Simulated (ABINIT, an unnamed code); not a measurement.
# A GW chain in ABINIT: Ca2Si (Fm-3m), part 2 of 2

Aim: the G0W0 gap of Ca2Si (Fm-3m) on LDA, step by step.

ABINIT 10.8.3.22 (patched build); LDA and many-body steps on it, plane waves. Known limits of the many-body steps: not at the basis limit; mesh may overstate the screening; coarse k mesh.

So far. Step 2 (Ground state): The gap is direct, at (0.500, 0.500, 0.000). Step 3 (Empty states on the mesh, 2×2×2 mesh, 61 bands): On this mesh the gap is 0.509 eV.

### Step 4. Screening, 2×2×2 mesh, 57 bands, screening to 98 eV

The RPA dielectric matrix is built and inverted for each q.

This step: RPA screening on LDA, plane waves, norm-conserving pseudopotentials.

Input file run.abi:

```
acell 3*1.0 Angstrom
rprim 
  -0.000000000000 3.585232820000 3.585232820000
  3.585232820000 -0.000000000000 3.585232820000
  3.585232820000 3.585232820000 -0.000000000000
ntypat 2
znucl 20 14
natom 3
typat 1 1 2
xred 
  0.750000000000 0.750000000000 0.750000000000
  0.250000000000 0.250000000000 0.250000000000
  0.000000000000 0.000000000000 0.000000000000
pp_dirpath "pseudos"
pseudos "Ca.upf, Si.upf"
ecut 30
ngkpt 2 2 2
nshiftk 1
shiftk 0 0 0
kptopt 1
chksymbreak 0
istwfk *1
occopt 1
irdwfk 1
optdriver 3
nband 57
ecuteps 3.6
inclvkb 2
awtr 1
symchi 1
indata_prefix "in"
outdata_prefix "out"
tmpdata_prefix "tmp"
```

Run with:

```sh
$ abinit run.abi > log
```

Numbers of over 12 decimals in the logs are rounded to 6 here.

Output:

```text
.Version 10.8.3.22 of ABINIT. v10.8.2 released Aug 2026.

 Symmetries : space group Fm -3 m (#225); Bravais cF (face-center cubic)
[... echo of the input left out ...]
== DATASET  1 ==================================================================
-   mpi_nproc: 1, omp_nthreads: -1 (-1 if OMP is not activated)

--- !DatasetInfo
iteration_state: {dtset: 1, }
dimensions: {natom: 3, nkpt: 3, mband: 57, nsppol: 1, nspinor: 1, nspden: 1, mpw: 4910, }
cutoff_energies: {ecut:  30.0, pawecutdg:  -1.0, }
electrons: {nelect:   2.40000000E+01, charge:   0.00000000E+00, occopt:   1.00000000E+00, tsmear:   1.00000000E-02, }

 SCREENING: Calculation of the susceptibility and dielectric matrices

 Based on a program developped by R.W. Godby, V. Olevano, G. Onida, and L. Reining.
 Incorporated in ABINIT by V. Olevano, G.-M. Rignanese, and M. Torrent.
.Using double precision arithmetic ; gwpc =  8

[... cell and pseudopotentials left out ...]
--------------------------------------------------------------------------------

 ==== K-mesh for the wavefunctions ====
 Number of points in the irreducible wedge :     3
[... list of points left out ...]
 Together with 48 symmetry operations and time-reversal symmetry
 yields     8 points in the full Brillouin Zone.

 ==== Q-mesh for the screening function ====
 Number of points in the irreducible wedge :     3
[... list of points left out ...]
 Together with 48 symmetry operations and time-reversal symmetry
 yields     8 points in the full Brillouin Zone.

 setmesh: FFT mesh size selected  =    32x   32x   32
          total number of points  =        32768

 vcoul_init : cutoff-mode = AUXILIARY_FUNCTION
 q-points for optical limit:   1
     1)      0.000010    0.000020    0.000030

- screening: taking advantage of time-reversal symmetry
- Maximum band index for partially occupied states nbvw = 12
- Remaining bands to be divided among processors   nbcw = 45
- Number of bands treated by each node ~45

 Number of electrons calculated from density =   24.0000; Expected =   24.0000
 average of density, n =  0.038586
 r_s =    1.8358
 omega_plasma =   18.9484 [eV]

 calculating chi0 at frequencies [eV] :
  1    0.000000E+00    0.000000E+00
  2    0.000000E+00    1.894837E+01

--------------------------------------------------------------------------------
  q-point number  1        q = ( 0.000000, 0.000000, 0.000000) [r.l.u.]
--------------------------------------------------------------------------------
[... chi0 elements left out ...]
 For q-point:  0.000010 0.000020 0.000030
  dielectric constant =  68.1967
  dielectric constant without local fields =  90.4089

  Average fulfillment of the sum rule on Im[epsilon] for q-point    1 :     53.94  [%]
[... wings left out ...]
  q-point number  2        q = ( 0.500000, 0.000000, 0.000000) [r.l.u.]
--------------------------------------------------------------------------------
[... chi0 elements left out ...]
  Average fulfillment of the sum rule on Im[epsilon] for q-point    2 :     61.58  [%]

 [... 1 further q-points ...]
```

Numbers from this step:

* ε∞ with local fields, on this mesh, along the program's q direction: 68.20
* the same without local fields: 90.41
* plasma frequency: 18.95 eV
* plane waves in the screening matrix: 181

Local fields lower ε∞ by 25 %. On a Γ-centred mesh this coarse the value itself is usually too large, while a short band sum pulls it down.

### Step 5. Self-energy, 2×2×2 mesh, 57 bands, screening to 98 eV

The self-energy is evaluated for the states that the input lists, and the levels follow from it, in one-shot runs by the linearised quasiparticle equation.

This step: G0W0 on LDA, plane waves, norm-conserving pseudopotentials.

run.abi: that of step 4 with these lines changed.

```diff
@@ -24,8 +24,17 @@
 irdwfk 1
-optdriver 3
+optdriver 4
 nband 57
+gwcalctyp 0
+ecutsigx 30
+symsigma 1
+nkptgw 2
+kptgw 
+  0.5000000000 0.5000000000 0.0000000000
+  0.0000000000 0.0000000000 0.0000000000
+bdgw 
+  11 14
+  10 15
 ecuteps 3.6
-inclvkb 2
-awtr 1
-symchi 1
+irdscr 1
+ppmodel 1
 indata_prefix "in"
```

Run with:

```sh
$ abinit run.abi > log
```

Output:

```text
.Version 10.8.3.22 of ABINIT. v10.8.2 released Aug 2026.

 Symmetries : space group Fm -3 m (#225); Bravais cF (face-center cubic)
[... echo of the input left out ...]
== DATASET  1 ==================================================================
-   mpi_nproc: 1, omp_nthreads: -1 (-1 if OMP is not activated)

--- !DatasetInfo
iteration_state: {dtset: 1, }
dimensions: {natom: 3, nkpt: 3, mband: 57, nsppol: 1, nspinor: 1, nspden: 1, mpw: 4910, }
cutoff_energies: {ecut:  30.0, pawecutdg:  -1.0, }
electrons: {nelect:   2.40000000E+01, charge:   0.00000000E+00, occopt:   1.00000000E+00, tsmear:   1.00000000E-02, }

 SIGMA: Calculation of the GW corrections

 Based on a program developped by R.W. Godby, V. Olevano, G. Onida, and L. Reining.
 Incorporated in ABINIT by V. Olevano, G.-M. Rignanese, and M. Torrent.
.Using double precision arithmetic ; gwpc =  8

[... cell and pseudopotentials left out ...]
--------------------------------------------------------------------------------

 ==== K-mesh for the wavefunctions ====
 Number of points in the irreducible wedge :     3
[... list of points left out ...]
 Together with 48 symmetry operations and time-reversal symmetry
 yields     8 points in the full Brillouin Zone.

 ==== Q-mesh for screening function ====
 Number of points in the irreducible wedge :     3
[... list of points left out ...]
 Together with 48 symmetry operations and time-reversal symmetry
 yields     8 points in the full Brillouin Zone.

 vcoul_init : cutoff-mode = AUXILIARY_FUNCTION
 q-points for optical limit:   1
     1)      0.000010    0.000020    0.000030
 setmesh: FFT mesh size selected  =    48x   48x   48
          total number of points  =       110592

 Number of electrons calculated from density =   24.0000; Expected =   24.0000
 average of density, n =  0.038586
 r_s =    1.8358
 omega_plasma =   18.9484 [eV]

 === KS Band Gaps ===
  >>>> For spin  1
   Minimum direct gap =   0.5088 [eV], located at k-point      :   0.5000  0.5000  0.0000
   Fundamental gap    =   0.5088 [eV], Top of valence bands at :   0.5000  0.5000  0.0000
                                       Bottom of conduction at :   0.5000  0.5000  0.0000
 SIGMA fundamental parameters:
 PLASMON POLE MODEL  1
 number of plane-waves for SigmaX                 4909
 number of plane-waves for SigmaC and W            181
 number of plane-waves for wavefunctions          4909
 number of bands                                    57
 number of independent spin polarizations            1
 number of spinorial components                      1
 number of k-points in IBZ                           3
 number of q-points in IBZ                           3
 number of symmetry operations                      48
 number of k-points in BZ                            8
 number of q-points in BZ                            8
 number of frequencies for dSigma/dE                 9
 frequency step for dSigma/dE [eV]                0.25
 number of omega for Sigma on real axis              0
 max omega for Sigma on real axis  [eV]           0.00
 zcut for avoiding poles [eV]                     0.10

 EPSILON^-1 parameters (SCR file):
 dimension of the eps^-1 matrix on file            181
 dimension of the eps^-1 matrix used               181
 number of plane-waves for wavefunctions          4909
 number of bands                                    57
 number of q-points in IBZ                           3
 number of frequencies                               2
 number of real frequencies                          1
 number of imag frequencies                          1

 matrix elements of self-energy operator (all in [eV])

 Perturbative Calculation

--- !SelfEnergy_ee
iteration_state: {dtset: 1, }
kpoint     : [   0.500,    0.500,    0.000, ]
spin       : 1
KS_gap     :    0.509
QP_gap     :    1.044
Delta_QP_KS:    0.535
data: !SigmaeeData |
     Band     E0 <VxcDFT>   SigX SigC(E0)      Z dSigC/dE  Sig(E)    E-E0       E
       11   3.544  -9.945 -11.419   1.582   0.754  -0.325  -9.864   0.081   3.625
       12   3.544  -9.945 -11.419   1.582   0.754  -0.325  -9.864   0.081   3.625
       13   4.053  -8.148  -3.922  -3.430   0.774  -0.291  -7.532   0.616   4.669
       14   5.109 -10.552  -5.178  -3.849   0.765  -0.307  -9.385   1.167   6.276

--- !SelfEnergy_ee
iteration_state: {dtset: 1, }
kpoint     : [   0.000,    0.000,    0.000, ]
spin       : 1
KS_gap     :    2.037
QP_gap     :    2.142
Delta_QP_KS:    0.105
data: !SigmaeeData |
     Band     E0 <VxcDFT>   SigX SigC(E0)      Z dSigC/dE  Sig(E)    E-E0       E
       10   3.150 -10.302 -11.207   1.377   0.752  -0.329  -9.947   0.355   3.505
       11   3.150 -10.302 -11.207   1.377   0.752  -0.329  -9.947   0.355   3.505
       12   3.150 -10.302 -11.207   1.377   0.752  -0.329  -9.947   0.355   3.505
       13   5.187  -8.012  -3.754  -3.660   0.770  -0.299  -7.552   0.460   5.647
       14   5.307 -11.657  -5.687  -4.048   0.761  -0.315 -10.195   1.462   6.769
       15   5.307 -11.657  -5.687  -4.048   0.761  -0.315 -10.195   1.462   6.769

== END DATASET(S) ==============================================================
================================================================================

 -outvars: echo values of variables after computation  --------
           etotal      0.0000000000E+00
            nband          57
             nkpt           3
          spgroup         225
 [... the other variables as echoed above ...]

 Calculation completed.
```

This step gave:

- G0W0 gap on the points computed: 1.044 eV
- starting gap on the mesh: 0.5089 eV
- k of the valence top: 0.5, 0.5, 0
- k of the conduction bottom: 0.5, 0.5, 0
- Z at the valence top: 0.754
- Z at the conduction bottom: 0.774
- least direct G0W0 gap on the computed points: 1.044 eV

The gap on the mesh goes from 0.51 eV to 1.04 eV, a correction of +0.54 eV.

Limits: finite bands, cutoff and mesh; coarse k mesh. v1 is the top filled band, c1 the lowest empty one. Levels before and after the correction, in eV, zero at the valence-band top of each column:

```tsv
	conduction bottom	valence top
Kohn-Sham	0.51	0.00
G0W0	1.04	0.00
```

```tsv
	level	energy (eV)
Kohn-Sham	(0.5 0.5 0) v2-v1	0.000
Kohn-Sham	(0.5 0.5 0) c1	0.509
Kohn-Sham	(0.5 0.5 0) c2	1.565
G0W0	(0.5 0.5 0) v2-v1	0.000
G0W0	(0.5 0.5 0) c1	1.044
G0W0	(0.5 0.5 0) c2	2.651
```

### Step 7. Summary of results

| Quantity | Value |
| --- | --- |
| LDA gap | 0.51 eV, direct |
| G0W0 gap on the mesh | 1.04 eV |
| GW settings | 2×2×2 mesh, 57 bands, screening to 98 eV, Godby-Needs plasmon pole |
| known limits | not at the basis limit; mesh may overstate the screening; coarse k mesh |

What this shows: G0W0 moves the gap on the mesh from 0.51 eV to 1.04 eV (+0.54 eV), with Z of 0.75 and 0.77 at the edges. Local fields lower the RPA ε∞ on this mesh from 90.41 to 68.20; a Γ-centred mesh this coarse tends to raise both, most where the direct gap is narrow, while a short band sum lowers them. Only 2 of the mesh's irreducible points were corrected, so a valley elsewhere could overtake. The dearest step here is «ground state». Bands and cutoff are finite, so the gap is not at the basis limit. The miss can reach some tenths of an eV and take either sign; the mesh is an error of its own. In the G0W0 run levels were corrected at 2 k points alone, so a gap called «on the mesh» is the least over those, and an edge elsewhere would be missed. The 2×2×2 mesh is coarse for this cell, which bears on the long-range parts of exchange and screening. The RPA ε∞ on this mesh reaches over 25; with a narrow direct gap a coarse mesh can overstate it, and the correction is then too small.

[Paths, hosts, dates, memory and timing lines, banners, echoed tables and standing remarks are left out of the program output.]

[Logs are printed without paths, hosts, clocks, repeated set-up lines and the standing remarks that a program may print on its own settings, such as how far it seeks lower states.]

[Runs of the session that timed out or met a known fault of the program may be left out.]

[Hosts, paths, dates, database ids (printed as entryN), source tags and the programs' standing remarks are cut or masked in the printed files.]

[G0W0 gaps are taken among the corrected bands and points alone; a level outside them can change the order at an edge.]

[Where the unnamed code stands beside ABINIT at settings called matched, ABINIT's density can come from a denser mesh and the files from another edition; pairs whose starting gaps differed by over 0.03 eV were left out, so agreement reads better than it is.]
